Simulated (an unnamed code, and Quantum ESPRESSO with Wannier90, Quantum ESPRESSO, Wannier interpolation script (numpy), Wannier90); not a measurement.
# Fe: Hall conductivities by two programs

Aim: run one cell of Fe through two programs and see how far the Hall conductivities agree.

Main program and level: unnamed code, and Quantum ESPRESSO with Wannier90; PBE, plane waves, spinors with spin–orbit coupling; Wannier interpolation.

**What experiment says.** Anomalous Hall conductivity: 1032 S/cm (counted along the magnetisation); bulk iron, as quoted in X. Wang, D. Vanderbilt, J. R. Yates and I. Souza, arXiv:0708.0858 (2007), Table II.

Most raw output is cut from this account.

### Step 1. The structure

It takes space group Im-3m (No. 229, cubic). Conventional cell: a = 2.840 Å, b = 2.840 Å, c = 2.840 Å, α = 90.00°, β = 90.00°, γ = 90.00°. Nearest to Fe lie 8 Fe at 2.46 Å.

The cell is taken from the Crystallography Open Database. 

### Step 2. SCF on spinors, the unnamed code

Without spin–orbit coupling the anomalous Hall conductivity of a collinear magnet vanishes, so the run uses two-component states. It also sets the energy scale for the windows of the Wannier step. With the coupling on, the direction of the moments lowers the symmetry and decides which components may be finite. A path through the zone is solved too, as a test for the model.

Starting order: parallel moments, majority spin along (0.00, 0.00, 1.00).

File input.yaml:

```yaml
crystal:
  lattice:
    - [-1.4201633333, 1.4201633333, 1.4201633333]
    - [1.4201633333, -1.4201633333, 1.4201633333]
    - [1.4201633333, 1.4201633333, -1.4201633333]
  atoms:
    - { symbol: Fe, position: [0.0, 0.0, 0.0], spin: 2.8, spin_axis: [0.0, 0.0, 1.0] }
kpoints:
  mp_grid: { grid: [10, 10, 10] }
  band_path:
    path:
      - [0.0, 0.0, 0.0]
      - [0.5, -0.5, 0.5]
      - [0.0, 0.0, 0.5]
      - [0.0, 0.0, 0.0]
      - [0.25, 0.25, 0.25]
      - [0.5, -0.5, 0.5]
    npoints: 15
scf:
  occupations: { method: fermi_dirac, width: 0.05 }
  n_extra_bands: 12
  max_iter: 120
hamiltonian:
  xc: pbe
  pseudopotentials: { kind: nc_fr }
magnetization:
  noncollinear: true
  spin_orbit: true
basis:
  ecutwfc: 980.0
output:
  write_bands: true
  eigenvalues: true
checkpoint:
  write: ck
```

Run with:

```console
> dft run input.yaml --threads 16 --pin off --max-ram 30720MiB --backend cpu --events-out ev --progress --plain --runs-dir out
```

The job ended after 6.8 s (16 threads of Arm Neoverse N1, shared host; peak memory 0.67 GiB; 90 s of CPU time).

Read from the output:

```yaml
fermi_energy: 18.33 eV
magnetization: 2.173 μB
```

The run ends ferromagnetic, in the typed pattern.

The cutoff lies under the one recommended for these potentials, to save time; total energies need not be converged at it.

### Step 3. The Wannier set

Hall sums need up to millions of k-points, far too many to solve directly. Wannier functions carry the Hamiltonian from a coarse mesh to any point. States in the frozen window are kept exactly on the mesh, and the wide outer window gives the s and p orbitals states to project on.

Trial orbitals: Fe 4s, Fe 4p and Fe 3d (18 spinor functions). The windows are counted from the Fermi energy of the run before: outer to 48.0 eV above it, frozen to 3.0 eV.

input.yaml, the sections that differ from step 2:

```yaml
kpoints:
  mp_grid: { grid: [10, 10, 10] }
checkpoint:
  read: ck
  post_process_only: true
output:
  wannier:
    kmesh: [7, 7, 7]
    projections:
      - { species: Fe, l: s, shell: 4 }
      - { species: Fe, l: p, shell: 4 }
      - { species: Fe, l: d, shell: 3 }
    seedname: w
    disentanglement: { window: [9.82, 66.33], frozen_window: [9.82, 21.33] }
# crystal, scf, hamiltonian, magnetization, basis: as in step 2
```

It took 20 s on 16 threads; peak memory 1.1 GiB; 2.8 min of CPU time.

The run warns that some states missed the solver's threshold; the test on the path below shows whether that reached the model.

The run wrote the overlaps, projections and energies for the next step.

### Step 4. Interpolation on dense meshes

The Berry curvature peaks sharply where spin–orbit coupling splits states near the Fermi energy, so the sum is repeated on finer meshes, and a temperature smooths the occupation step.

A script picks the subspace from the projections, lowers the spread by a short descent, and takes spin and orbital operators from the orthonormalised projections. Pairs of states closer than 0.02 eV are damped in the spin and orbital sums (the key broadening serves the optics alone). Meshes are rounded to multiples of the Wannier mesh, and the results are averaged over the point group, which imposes its zeros and equalities. The tops of the windows are set anew from the energies on the Wannier mesh. The key l_leaves_out drops the listed p shells from the orbital operator. Vectors are given as (σ_yz, σ_zx, σ_xy). The axis is that of the majority spin, which the programs print as a positive magnetization (up less down electrons); the magnetic moment of electrons points against their spin, so papers that count along it give the other sign.

File berry.in:

```
seed = w
model = projections
fermi_energy = 18.33123
temperature = 300
threads = 16
electrons = 8
moments = 0.000 0.000 2.168
meshes = 49 49 49  105 105 105  154 154 154
reduce_mesh = true
outer_window = 9.82 64.55
frozen_window = 9.82 21.33
subspace_iterations = 15
spread_steps = 150
start = atomic
l_leaves_out = 2  # p shells of the metals
broadening = 0.1
plane = -0.5 -0.5 -0.0  1 0 0  0 1 0
plane_points = 61
node_window = 0.2
node_mesh = 14
tight_binding_limit = true
bands_file = bands.tsv
path = 0 0 0  0.5 -0.5 0.5  0 -0 0.5  0 0 0  0.25 0.25 0.25  0.5 -0.5 0.5
check_window = 1.5
```

Run with:

```console
> python berry.py berry.in
```

Run time: 83 s. Hardware: 16 threads; peak memory 0.63 GiB.

The model follows the run's bands within 1.5 eV of the Fermi energy to 6.1 meV r.m.s. and 25 meV at worst, inside the 50 and 400 meV that were set as limits.

On the meshes from coarse to fine the Hall conductivity along the spin axis at 300 K reads -772, -757 and -744 S/cm. The last step changes it by about 2 %, in the same direction as the step before and not much less, so it is still drifting.

On the meshes from coarse to fine the spin Hall component z:xy at 300 K reads 122, 119 and 114 (hbar/e) S/cm. The last step changes it by about 4 %, in the same direction as the step before and not much less, so it is still drifting.

T = 300 K, mesh [154, 154, 154]. The anomalous Hall conductivity, xy by shift of the Fermi energy, zero at the neutral filling:

| shift of the Fermi energy (eV) | anomalous Hall conductivity, xy (S/cm) |
| --- | --- |
| -1.50 | 573 |
| -1.35 | -226 |
| -1.20 | -1065 |
| -1.05 | -1357 |
| -0.95 | -1055 |
| -0.80 | 422 |
| -0.65 | 314 |
| -0.50 | -98.2 |
| -0.35 | -472 |
| -0.20 | -683 |
| -0.05 | -722 |
| 0.00 | -744 |
| 0.05 | -721 |
| 0.20 | -625 |
| 0.35 | -532 |
| 0.50 | -423 |
| 0.65 | -389 |
| 0.80 | -381 |
| 0.95 | -363 |
| 1.05 | -371 |
| 1.20 | -380 |
| 1.35 | -395 |
| 1.50 | -441 |

T = 300 K, mesh [154, 154, 154]. The spin Hall conductivity, z:xy by shift of the Fermi energy, zero at the neutral filling:

| shift of the Fermi energy (eV) | spin Hall conductivity, z:xy ((hbar/e) S/cm) |
| --- | --- |
| -1.50 | -255 |
| -1.35 | -249 |
| -1.20 | -116 |
| -1.05 | 246 |
| -0.95 | 606 |
| -0.80 | 17.9 |
| -0.65 | 5.7 |
| -0.50 | 45.4 |
| -0.35 | 13.1 |
| -0.20 | 42.2 |
| -0.05 | 114 |
| 0.00 | 114 |
| 0.05 | 99.8 |
| 0.20 | 58.1 |
| 0.35 | -4 |
| 0.50 | -66.2 |
| 0.65 | -68.7 |
| 0.80 | -59 |
| 0.95 | -42.8 |
| 1.05 | -33.4 |
| 1.20 | -17.6 |
| 1.35 | 2.8 |
| 1.50 | 41 |

### Step 5. The state with spin–orbit coupling, Quantum ESPRESSO

The second program starts from the same cell and the same pattern of moments (typed as fractions of the valence charge, somewhat larger).

Starting order: parallel moments, majority spin along (0.00, 0.00, 1.00).

File scf.in:

```
&control
  calculation = 'scf', prefix = 'w', outdir = './tmp', pseudo_dir = './pseudo'
/
&system
  ibrav = 0, nat = 1, ntyp = 1
  ecutwfc = 77
  occupations = 'smearing', smearing = 'fd', degauss = 0.003675
  nbnd = 29
  noncolin = .true., lspinorb = .true.
  starting_magnetization(1) = 0.262, angle1(1) = 0.0000, angle2(1) = 0.0000
/
&electrons
  conv_thr = 1e-09, mixing_beta = 0.4, mixing_mode = 'plain', electron_maxstep = 100
/
CELL_PARAMETERS angstrom
 -1.42016333 1.42016333 1.42016333
 1.42016333 -1.42016333 1.42016333
 1.42016333 1.42016333 -1.42016333
ATOMIC_SPECIES
 Fe 1.0 Fe.upf
ATOMIC_POSITIONS crystal
 Fe 0.00000000 0.00000000 0.00000000
K_POINTS automatic
 10 10 10 0 0 0
```

Run with:

```console
> OMP_NUM_THREADS=1 mpirun -n 16 pw.x -nk 8 -in scf.in > scf.out
```

Hardware: 16 MPI ranks.

Read from the output:

```yaml
fermi_energy: 18.34 eV
magnetization: 0, 0, 2.17 μB
absolute_magnetization: 2.33 μB
```

The run ends ferromagnetic, in the typed pattern.

### Step 6. States on the Wannier mesh

This interface needs every point of a uniform mesh, without symmetry, and many empty states for the outer window.

File nscf.in:

```
&control
  calculation = 'nscf', prefix = 'w', outdir = './tmp', pseudo_dir = './pseudo', verbosity = 'low'
/
&system
  ibrav = 0, nat = 1, ntyp = 1
  ecutwfc = 77
  occupations = 'smearing', smearing = 'fd', degauss = 0.003675
  nbnd = 46
  noncolin = .true., lspinorb = .true.
  starting_magnetization(1) = 0.262, angle1(1) = 0.0000, angle2(1) = 0.0000
  nosym = .true., noinv = .true.
/
&electrons
  conv_thr = 1e-09, mixing_beta = 0.4, mixing_mode = 'plain', electron_maxstep = 100, diago_full_acc = .true.
/
CELL_PARAMETERS angstrom
 -1.42016333 1.42016333 1.42016333
 1.42016333 -1.42016333 1.42016333
 1.42016333 1.42016333 -1.42016333
ATOMIC_SPECIES
 Fe 1.0 Fe.upf
ATOMIC_POSITIONS crystal
 Fe 0.00000000 0.00000000 0.00000000
K_POINTS crystal
343
 0.0000000000 0.0000000000 0.0000000000 0.00291545
 0.0000000000 0.0000000000 0.1428571429 0.00291545
 0.0000000000 0.0000000000 0.2857142857 0.00291545
 ... (the rest of the uniform mesh)
```

Run with:

```console
> OMP_NUM_THREADS=1 mpirun -n 16 pw.x -nk 8 -in nscf.in > nscf.out
```

### Step 7. Overlaps, projections and spin matrices

Overlaps between neighbouring points give spreads and the position operator; the spin matrices serve the spin current.

File pw2wan.in:

```
&inputpp
  outdir = './tmp', prefix = 'w', seedname = 'w'
  write_mmn = .true., write_amn = .true., write_spn = .true., spn_formatted = .true., write_uHu = .true.
/
```

Run with:

```console
> OMP_NUM_THREADS=1 mpirun -n 16 pw2wannier90.x -in pw2wan.in > pw2wannier90.out
```

### Step 8. Wannier90

The subspace is chosen for smoothness across the zone with the frozen states kept; with no localisation steps the functions are the projections of the trial orbitals on that subspace.

File w.win:

```
num_wann = 18
num_bands = 38
exclude_bands = 1-8
dis_win_max = 70.02
dis_froz_max = 21.34
dis_num_iter = 100
dis_conv_tol = 1e-7
dis_mix_ratio = 0.8
num_iter = 0
conv_tol = 1e-6
conv_window = 4
num_print_cycles = 50
guiding_centres = true
spinors = true
spn_formatted = true
write_u_matrices = true
begin projections
f=0.000000,0.000000,0.000000:s;p;d
end projections
begin unit_cell_cart
ang
 -1.42016333 1.42016333 1.42016333
 1.42016333 -1.42016333 1.42016333
 1.42016333 1.42016333 -1.42016333
end unit_cell_cart
begin atoms_frac
Fe 0.00000000 0.00000000 0.00000000
end atoms_frac
mp_grid = 7 7 7
begin kpoints
 0.0000000000 0.0000000000 0.0000000000
 0.0000000000 0.0000000000 0.1428571429
 0.0000000000 0.0000000000 0.2857142857
 ... (the rest of the uniform mesh)
end kpoints
```

Run with:

```console
> OMP_NUM_THREADS=1 mpirun -n 16 wannier90.x w > wannier90.out
```

Hardware: 16 MPI ranks.

This step gave:

- gauge-invariant spread: 9.916 Å²
- diagonal spread: 9.66e-6 Å²
- off-diagonal spread: 8.184 Å²
- total spread: 18.10 Å²

Interpolated by postw90 (geninterp) along a path through the zone, the model misses the run's bands near the Fermi energy by 7.1 meV r.m.s. (55 meV at most).

### Step 9. Interpolation on dense meshes

The same sums are made on Wannier90's model.

A script takes Wannier90's subspace and gauge as they are, with no iterations of its own, and reads the exact spin matrices. Pairs of states closer than 0.02 eV are damped in the spin and orbital sums (the key broadening serves the optics alone). Meshes are rounded to multiples of the Wannier mesh, and the results are averaged over the point group, which imposes its zeros and equalities. The key l_leaves_out drops the listed p shells from the orbital operator. Vectors are given as (σ_yz, σ_zx, σ_xy). The axis is that of the majority spin, which the programs print as a positive magnetization (up less down electrons); the magnetic moment of electrons points against their spin, so papers that count along it give the other sign.

File berry.in:

```
seed = w
model = wannier90
reduce_mesh = true
fermi_energy = 18.33788
temperature = 300
threads = 16
electrons = 8
moments = -0.000 -0.000 2.242
meshes = 49 49 49  105 105 105  154 154 154
outer_window = 9.77 70.02
frozen_window = 9.77 21.34
l_leaves_out = 2  # p shells of the metals
broadening = 0.05
plane = -0.0 -0.5 -0.5  0 1 0  0 0 1
plane_points = 61
node_window = 0.2
node_mesh = 14
```

Run with:

```console
> python berry.py berry.in
```

Run time: 65 s. Hardware: 16 threads; peak memory 0.49 GiB; 13 min of CPU time.

The model follows the run's bands within 1.5 eV of the Fermi energy to 7.1 meV r.m.s. and 55 meV at worst, inside the 50 and 400 meV that were set as limits.

On the meshes from coarse to fine the Hall conductivity along the spin axis at 300 K reads -754, -737 and -715 S/cm. The last step changes it by about 3 %, in the same direction as the step before and not much less, so it is still drifting.

On the meshes from coarse to fine the spin Hall component z:xy at 300 K reads 118, 115 and 111 (hbar/e) S/cm. The last step changes it by about 4 %, in the same direction as the step before and not much less, so it is still drifting.

### Step 10. Side by side

Potentials: norm-conserving in the unnamed code, norm-conserving in Quantum ESPRESSO (the same PseudoDojo files). Cutoffs 980 and 1047.6 eV, self-consistent meshes 10×10×10 and 10×10×10, smearing 0.05 and 0.05 eV.

| quantity | unnamed code | Quantum ESPRESSO |
| --- | --- | --- |
| Hall conductivity along the spin axis (S/cm) | -744 | -715 |
| spin Hall conductivity ((hbar/e) S/cm) | 114 | 111 |
| miss along the path near the Fermi energy, r.m.s. (eV) | 0.006128 | 0.0071 |

The runs together. The anomalous Hall conductivity by shift of the Fermi energy, zero at the neutral filling:

| shift of the Fermi energy (eV) | unnamed code (S/cm) | Quantum ESPRESSO (S/cm) |
| --- | --- | --- |
| -1.50 | 573 | 579 |
| -1.40 | 87.2 | 21.1 |
| -1.35 | -226 | -455 |
| -1.25 | -790 | -1068 |
| -1.20 | -1065 | -1119 |
| -1.10 | -1284 | -1139 |
| -1.00 | -1430 | -1312 |
| -0.95 | -1055 | -1050 |
| -0.85 | 348 | 369 |
| -0.75 | 374 | 399 |
| -0.70 | 393 | 407 |
| -0.60 | 120 | 104 |
| -0.55 | -8 | -10.9 |
| -0.45 | -184 | -240 |
| -0.35 | -472 | -505 |
| -0.30 | -638 | -662 |
| -0.20 | -683 | -654 |
| -0.10 | -684 | -669 |
| -0.05 | -722 | -692 |
| 0.00 | -744 | -716 |
| 0.05 | -721 | -706 |
| 0.10 | -641 | -624 |
| 0.20 | -625 | -612 |
| 0.30 | -638 | -657 |
| 0.35 | -532 | -572 |
| 0.45 | -437 | -432 |
| 0.55 | -413 | -409 |
| 0.60 | -401 | -395 |
| 0.70 | -385 | -383 |
| 0.75 | -386 | -385 |
| 0.85 | -368 | -362 |
| 0.95 | -363 | -360 |
| 1.00 | -367 | -367 |
| 1.10 | -371 | -370 |
| 1.20 | -380 | -378 |
| 1.25 | -386 | -387 |
| 1.35 | -395 | -402 |
| 1.40 | -407 | -413 |
| 1.50 | -441 | -446 |

### Step 11. Size in conductance quanta

The volume an atom is 11.46 Å³, and its cube root, d = 2.25 Å, serves as a length scale. One conductance quantum over that length gives (e²/h)/d = 3.874×10⁻⁵ S / 2.25×10⁻⁸ cm = 1722 S/cm. The computed -715 S/cm is -0.42 of that. For a sample with a resistivity of 50 μΩ cm (σ = 2×10⁴ S/cm, a value assumed for the example) the Hall angle would be -715/20000 = -3.6 %.

### Step 12. Outcome

| Quantity | Value |
| --- | --- |
| Hall conductivity along the spin axis, the unnamed code | -744 S/cm |
| Hall conductivity along the spin axis, Quantum ESPRESSO | -715 S/cm |
| spin Hall conductivity, the unnamed code | 114 (hbar/e) S/cm |
| spin Hall conductivity, Quantum ESPRESSO | 111 (hbar/e) S/cm |

What this shows: The Hall conductivities, -744 and -715, differ by 3.9 % of the larger. The spin Hall conductivities, 114 and 111, differ by 2.6 % of the larger, which lies inside the last mesh step of the sums (4.6), so no difference between the programs is shown. In doubt for the unnamed code: the spin Hall value (on the coarsest mesh the averaging over the point group removed a part that isn't small against it). A shift of the Fermi energy by ±0.1 eV moves the largest component of the unnamed-code model between -744 and -641 S/cm. Leaving out the off-diagonal position elements (the tight-binding limit) moves the Hall vector by 0.59 %. In doubt for Quantum ESPRESSO: the spin Hall value (on the coarsest mesh the averaging over the point group removed a part that isn't small against it). Over the scan the two curves (xy) lie furthest apart at a shift of -1.30 eV (-500 against -1028), which is 37 % of the larger curve's peak. Both models are summed by one script on like meshes, so this tests the states and the Wannier functions, not the sum. The spin operators differ too: projected for the unnamed code, exact for Quantum ESPRESSO. postw90, at 0 K, on coarse meshes and at the typed Fermi energy, gives a Hall vector of (0, 0, -720) S/cm on 63×63×63 and a spin Hall component z:xy of 166 on 63×63×63; sums at 0 K on such meshes scatter, so these are rough checks. The self-consistent runs give net moments of 2.17 and 2.17 μB a cell. In the results only the spin Hall component with the spin along the moments is given; where spin–orbit splittings are small, it also hangs on the damping of close pairs (0.02 eV here). Only the intrinsic part is computed; wherever there are carriers, scattering adds side-jump and skew parts of either sign. The typed magnetic state was kept.

Computed beside measured (counted along the magnetisation):

| run | computed (S/cm) | measured | ratio |
| --- | --- | --- | --- |
| unnamed code | 744 | 1032 | 0.72 |
| Quantum ESPRESSO | 715 | 1032 | 0.69 |

Verdict: The last run gives 0.69 of the measured value, the right size but not more. The cited paper computes 753 S/cm itself, close to the value here, so the miss is not peculiar to this run. The direction of the moments in the measurement isn't matched here. Measured values hold side-jump and skew-scattering parts, disorder and temperature, and differ between samples; the intrinsic part is sensitive to where the functional puts states near the Fermi energy.

[Logs and program files are shortened in this print: banners, set-up blocks, solver, clock and traceback lines can be left out without a mark of their own.]

[Logs are printed without paths, hosts, clocks, repeated set-up lines and the standing remarks that a program may print on its own settings, such as how far it seeks lower states.]

[Hosts, paths, dates, database ids (printed as entryN), source tags and the programs' standing remarks are cut or masked in the printed files.]

[Where a cell is said to come from a database of computed structures, the database is the Materials Project.]

[Lattice constants of own cells that a recipe calls measured were typed without a cited source.]

[This study's Quantum ESPRESSO runs used version 7.5.]
